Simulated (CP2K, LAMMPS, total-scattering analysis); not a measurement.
# aqueous LiCl at 330 K at several levels

The same state point, 1.150 g/cm³ (set) and 330 K, is run in several ways, and each is turned into X-ray and neutron patterns. Composition: 56 H2O, 8 Li+ and 8 Cl-; O 30.4, H 60.9, Li 4.3, Cl 4.3 atom %. S(Q) is the Faber–Ziman total, Σ ci cj fi fj (Sij − 1)/⟨f⟩² + 1. Below 4 Å⁻¹ the partials are summed on each cell's reciprocal vectors and folded with a narrow Gaussian, which lowers sharp peaks; above it they are tapered transforms of g(r). In small cells such peak positions are good to about 0.1 Å⁻¹. X-rays take neutral-atom form factors, neutrons coherent lengths (O 5.8037, H 6.6681, Li -1.93, Cl 9.5792 fm). Hydrogen is taken as deuterium. Absorption by Li is ignored. G(r) = 4πrρ₀[g(r) − 1] carries the resolution of a Lorch-windowed transform up to 20 Å⁻¹. The patterns are simulated, not measured. The cell is small: beyond half the box only the part of each shell inside it is counted, and low-Q values rest on few vectors.

## force field, 184 atoms

Classical molecular dynamics (LAMMPS): Joung-Cheatham ions (J. Phys. Chem. B 112, 9020 (2008)); SPC/E water (Berendsen, Grigera and Straatsma, J. Phys. Chem. 91, 6269 (1987)). Start: 56 H2O, 8 Li+, 8 Cl- placed at random, at 1.15 g/cm^3; overlaps pushed apart, then 5 ps at 480 K with Joung-Cheatham ions (J. Phys. Chem. B 112, 9020 (2008)); SPC/E water (Berendsen, Grigera and Straatsma, J. Phys. Chem. 91, 6269 (1987))..

It gives long averages and shows what to expect, but its forces were fitted elsewhere.

data.lmp:

```
aqueous LiCl

184 atoms
4 atom types
112 bonds
1 bond types
56 angles
1 angle types

0 12.48560 xlo xhi
0 12.48560 ylo yhi
0 12.48560 zlo zhi

Masses

1 15.9990  # O
2 1.0080  # H
3 6.9400  # Li
4 35.4500  # Cl

Bond Coeffs

1 1000 1

Angle Coeffs

1 100 109.47

Atoms # full

1 1 1 -0.84760 4.0949 3.0681 8.1778 0 0 0
2 1 2 0.42380 4.5131 3.3715 9.0340 0 0 0
3 1 2 0.42380 4.4977 2.1957 7.9010 0 0 0
4 2 1 -0.84760 10.2809 10.0884 0.8303 0 0 0
5 2 2 0.42380 10.1700 10.0170 12.3246 0 0 -1
6 2 2 0.42380 10.5466 11.0223 1.0696 0 0 0
[... further atoms, bonds and angles left out ...]
```

Contents of in.lmp:

```
# aqueous LiCl
units real
atom_style full
boundary p p p
bond_style harmonic
angle_style harmonic
dihedral_style opls
improper_style harmonic
special_bonds lj 0 0 0.5 coul 0 0 0.75
read_data data.lmp
neigh_modify delay 0 every 1 check yes one 4000
comm_modify cutoff 12.0
timestep 0.5
thermo_style custom step time temp pe press density
thermo_modify norm yes
# push overlapping molecules apart
pair_style soft 2.6
pair_coeff * * 0.0
variable a equal ramp(1,60)
fix ad all adapt 1 pair soft a * * v_a
velocity all create 480 13 mom yes dist gaussian
fix lim all nve/limit 0.03
fix lan all langevin 480 480 50 14 zero yes
thermo 1000
run 3000 post no
unfix ad
pair_style lj/cut/coul/long 9.0
pair_modify mix arithmetic tail yes
pair_coeff 1 1 0.1553 3.1660   # O
pair_coeff 2 2 0.0000 1.0000   # H
pair_coeff 3 3 0.3367 1.4094   # Li
pair_coeff 4 4 0.0128 4.8305   # Cl
kspace_style pppm 1.0e-4
thermo 100
minimize 1e-5 1e-3 300 3000
reset_timestep 0
velocity all create 480 15 mom yes dist gaussian
thermo 1000
run 2000 post no
unfix lim
unfix lan
timestep 1
fix rigidw all shake 1e-5 50 0 b 1 a 1
thermo 1250
fix md all nvt temp 480 480 100
run 5000 post no
unfix md
thermo 2500
fix md all nvt temp 480 330 100
run 5000 post no
unfix md
thermo 7500
fix md all nvt temp 330 330 100
run 15000 post no
unfix md
print "== production at 330 K"
dump d all custom 400 T330.traj id type xu yu zu
dump_modify d sort id format float %.3f
thermo 1000
fix md all nvt temp 330 330 100
run 40000 post no
unfix md
undump d
write_dump all custom T330.dump id type xs ys zs modify sort id
```

```console
$ lmp -in in.lmp -log none -nocite
```

```text
[a thinned log: between the lines shown up to 5 are left out unmarked, longer gaps are marked]
LAMMPS (22 Jul 2025 - Update 4)
Reading data file ...
  orthogonal box = (0 0 0) to (12.4856 12.4856 12.4856)
  184 atoms
  orthogonal box = (0 0 0) to (12.4856 12.4856 12.4856)
  112 bonds
  56 angles
   Step          Time           Temp          PotEng         Press         Density
         0   0              480            0.16257606     9481.3224      1.1499999
      1000   500            447.77099      1.0790186      35691.128      1.1499999
      2000   1000           466.96343      0.87462579     44403.637      1.1499999
      3000   1500           455.20627      0.78866478     36904.966      1.1499999
PPPM initialization ...
[... 12 lines left out ...]
      1.05572398954415  -13.3305017698687  -13.3312504935854
[... 12 lines left out ...]
      6250   5250           492.95178     -12.058257      1622.3115      1.1499999
[... 12 lines left out ...]
     27000   26000          296.86586     -12.575315      2119.3067      1.1499999
== production at 330 K (one thermo line in eight is kept)
   Step          Time           Temp          PotEng         Press         Density
     27000   26000          296.86586     -12.575315      2119.1863      1.1499999
     35000   34000          339.32331     -12.580099      2985.3226      1.1499999
     43000   42000          353.06697     -12.65043       2569.1671      1.1499999
     51000   50000          338.43076     -12.619619      741.6566       1.1499999
     59000   58000          336.474       -12.680766      1278.8881      1.1499999
     67000   66000          370.86999     -12.637088     -2189.8029      1.1499999
```

It gives O–Li at 1.97 Å with 4.0 O around Li up to 2.74 Å, and, as the tallest of its first three X-ray maxima, one at 2.36 Å⁻¹, height 2.22.

## revPBE-D3(BJ), CP2K DZVP, 92 atoms

Ab initio molecular dynamics with CP2K (revPBE-D3(BJ), Gaussian and plane waves, DZVP-MOLOPT-SR basis, GTH potentials, 400 Ry, CSVR thermostat, no spin, fixed volume, H with the mass of D). The average runs over 0.48 ps of 92 atoms, so shells between rare elements are rough. Mean temperature 323 K, largest m.s.d. 0.66 Å², energy drift +4 meV an atom (last third less first, no steady trend); the first quarter of the run is discarded. Start: last frame of a classical run of this cell at the same density and temperature. So short a stretch relaxes bonds and nearest shells but still remembers its start.

The step of 1 fs has to resolve the fastest vibration, that of H (given the mass of D, which leaves classical structure unchanged and allows a longer step). The volume is fixed, since the run is too short for a cell to find its own. One k-point, Γ, is the usual economy for a cell of this size. Orbital transformation skips diagonalisation and needs a gap, which this system has. A dispersion term is added because semilocal functionals bind large anions and molecules too weakly, which shows as excess pressure at a given density.

md.inp:

```
&GLOBAL
  PROJECT md
  RUN_TYPE MD
  PRINT_LEVEL LOW
  WALLTIME 3249
&END GLOBAL
&FORCE_EVAL
  METHOD QUICKSTEP
  &DFT
    BASIS_SET_FILE_NAME BASIS_MOLOPT
    POTENTIAL_FILE_NAME GTH_POTENTIALS
    &MGRID
      CUTOFF 400
      REL_CUTOFF 40
    &END MGRID
    &QS
      EPS_DEFAULT 1.0E-10
      EXTRAPOLATION ASPC
      EXTRAPOLATION_ORDER 3
    &END QS
    &SCF
      SCF_GUESS ATOMIC
      EPS_SCF 5.0E-6
      IGNORE_CONVERGENCE_FAILURE
      MAX_SCF 30
      &OT
        MINIMIZER DIIS
        PRECONDITIONER FULL_SINGLE_INVERSE
      &END OT
      &OUTER_SCF
        MAX_SCF 6
        EPS_SCF 5.0E-6
      &END OUTER_SCF
      &PRINT
        &RESTART OFF
        &END RESTART
      &END PRINT
    &END SCF
    &XC
      &XC_FUNCTIONAL
        &PBE
          PARAMETRIZATION REVPBE
        &END PBE
      &END XC_FUNCTIONAL
      &VDW_POTENTIAL
        POTENTIAL_TYPE PAIR_POTENTIAL
        &PAIR_POTENTIAL
          TYPE DFTD3(BJ)
          PARAMETER_FILE_NAME dftd3.dat
          REFERENCE_FUNCTIONAL revPBE
        &END PAIR_POTENTIAL
      &END VDW_POTENTIAL
    &END XC
  &END DFT
  &SUBSYS
    &CELL
      ABC 9.9098 9.9098 9.9098
    &END CELL
    &COORD
      O 8.2856 5.6080 8.5531
      H 7.3848 5.8943 8.8772
      H 8.8812 5.4296 9.3360
      O 0.7115 7.5602 1.0395
[... 86 atom lines left out ...]
      Cl 9.3905 0.0139 9.2657
      Cl 5.1799 6.0935 9.3994
    &END COORD
    &KIND O
      BASIS_SET DZVP-MOLOPT-SR-GTH
      POTENTIAL GTH-PBE-q6
    &END KIND
    &KIND H
      BASIS_SET DZVP-MOLOPT-SR-GTH
      POTENTIAL GTH-PBE-q1
      MASS 2.014
    &END KIND
    &KIND Li
      BASIS_SET DZVP-MOLOPT-SR-GTH
      POTENTIAL GTH-PBE-q3
    &END KIND
    &KIND Cl
      BASIS_SET DZVP-MOLOPT-SR-GTH
      POTENTIAL GTH-PBE-q7
    &END KIND
  &END SUBSYS
  STRESS_TENSOR NONE
&END FORCE_EVAL
&MOTION
  &MD
    ENSEMBLE NVT
    STEPS 6000
    TIMESTEP 1
    TEMPERATURE 330
    &THERMOSTAT
      TYPE CSVR
      &CSVR
        TIMECON 30
      &END CSVR
    &END THERMOSTAT
  &END MD
  &PRINT
    &RESTART OFF
    &END RESTART
    &RESTART_HISTORY OFF
    &END RESTART_HISTORY
  &END PRINT
&END MOTION
```

```console
$ OMP_NUM_THREADS=1 mpirun -n 8 cp2k.psmp -i md.inp
```

```text
[a thinned log: between the lines shown up to 5 are left out unmarked, longer gaps are marked]
DBCSR| CPU Multiplication driver                                           BLAS (U)
 DBCSR| Multrec recursion limit                                              512 (U)
 DBCSR| Multiplication stack size                                           1000 (D)
 DBCSR| Maximum elements for images                                    UNLIMITED (U)
 DBCSR| Multiplicative factor virtual images                                   1 (U)
 DBCSR| Use multiplication densification                                       T (D)
 DBCSR| Multiplication size stacks                                             3 (U)
 DBCSR| Use memory pool for CPU allocation                                     F (U)
 DBCSR| Number of 3D layers                                               SINGLE (U)
 DBCSR| Use MPI memory allocation                                              F (U)
 DBCSR| Use RMA algorithm                                                      F (U)
 DBCSR| Use Communication thread                                               T (U)
 DBCSR| Communication thread load                                             87 (D)
 DBCSR| MPI: My process id                                                     0
[... 412 lines left out ...]
 MD| ---------------------------------------------------------------------------
 MD|                                          Instantaneous             Averages
 MD| CPU time per MD step [s]                      4.982934             5.068987
 MD| Energy drift per atom [K]           0.668115193581E+00   0.655043974307E+00
 MD| Potential energy [hartree]         -0.573823974469E+03  -0.573833877384E+03
 MD| Kinetic energy [hartree]            0.144636042136E+00   0.142882569487E+00
 MD| Temperature [K]                             334.596302           330.539876
 MD| ***************************************************************************
 MD| Estimated peak process memory after this step [MiB]                     319

 ----------------------------
```

Time and hardware: 54 min on 8 threads of Arm Neoverse V2, with other jobs on the host, peak memory 2.5 GiB.

It gives O–Li at 1.99 Å with 3.7 O around Li up to 2.52 Å, and, as the tallest of its first three X-ray maxima, one at 2.20 Å⁻¹, height 1.93; the mean temperature over the averaged part was 323 K. 

## Side by side

Neighbours are counted to one cutoff for all runs.

```csv
level,first clear X-ray maximum (Å⁻¹),its height (X-ray),first clear neutron maximum (Å⁻¹),its height (neutron),Li–O (Å),O around Li to 2.63 Å,Cl–O (Å),state,largest m.s.d. (Å²),pressure (GPa),D of O (10⁻⁹ m²/s),averaged (ps),s a step
"force field, 184 atoms",2.36,2.22,2.16,2.06,1.97,4.02,3.11,liquid,26.5,0.2,1.1,40.0,< 0.01
"revPBE-D3(BJ), CP2K DZVP, 92 atoms",2.20,1.93,2.12,2.07,1.99,3.73,3.19,liquid,0.7,-,-,0.5,5.1
```

X-ray S(Q):

```csv
Q (Å⁻¹),"force field, 184 atoms","revPBE-D3(BJ), CP2K DZVP, 92 atoms"
1.2,-0.70,-0.67
1.5,-0.03,-0.09
1.8,0.60,0.87
2.1,1.66,1.83
2.4,2.20,1.85
2.7,1.65,1.63
3.0,0.86,0.90
3.3,0.47,0.53
3.6,0.50,0.49
3.9,0.85,0.97
4.2,1.29,1.29
4.5,1.42,1.27
4.8,1.14,1.05
5.1,0.80,0.86
5.4,0.65,0.76
5.7,0.72,0.77
6.0,0.95,0.93
6.3,1.16,1.13
6.6,1.20,1.18
6.9,1.10,1.05
7.2,0.97,0.93
7.5,0.91,0.96
7.8,0.95,1.03
8.1,1.03,1.03
8.4,1.07,1.01
```

Seconds a step are on shared machines: revPBE-D3(BJ), CP2K DZVP, 92 atoms: 8 threads of Arm Neoverse V2, on a shared host.

**Reading.** In the last run, revPBE-D3(BJ), CP2K DZVP, 92 atoms: Distances within molecules give the sharpest pair functions, and with hydrogen they rule the neutron S(Q) at high Q: O–H 0.98 Å and H–H 1.56 Å (first peaks only). Between molecules or ions, shells with a clear end include O–Li at 1.99 Å (0.5 Li per O, 3.7 O per Li) and Li–Cl at 2.51 Å (0.2 Cl per Li, 0.2 Li per Cl). Li holds 3.7 O and 0.2 Cl in its first shell, 4.0 in all; contact pairs exchange slowly and may come from the start. On the last frame 96 % of the H on O, N or F point at an acceptor of another molecule or at an anion within hydrogen-bond range (2.35 Å to O, N, F; 2.85 Å to Cl, Br, I). The Li–O distance spans 1.97 to 1.99 Å, the same within noise. The shortest ab initio average is 0.5 ps, of 92 atoms, so first peaks may scatter by a few hundredths of an Å (a rough guess, not an estimate from the runs), while looser contacts, low-Q peak heights and D are far less certain. Runs this short still remember their start, which hides part of the difference between levels. No measurement is cited here, so these runs show how far they differ and can't say which is right.

[Logs are printed without paths, hosts, clocks, repeated set-up lines and the standing remarks that a program may print on its own settings, such as how far it seeks lower states.]
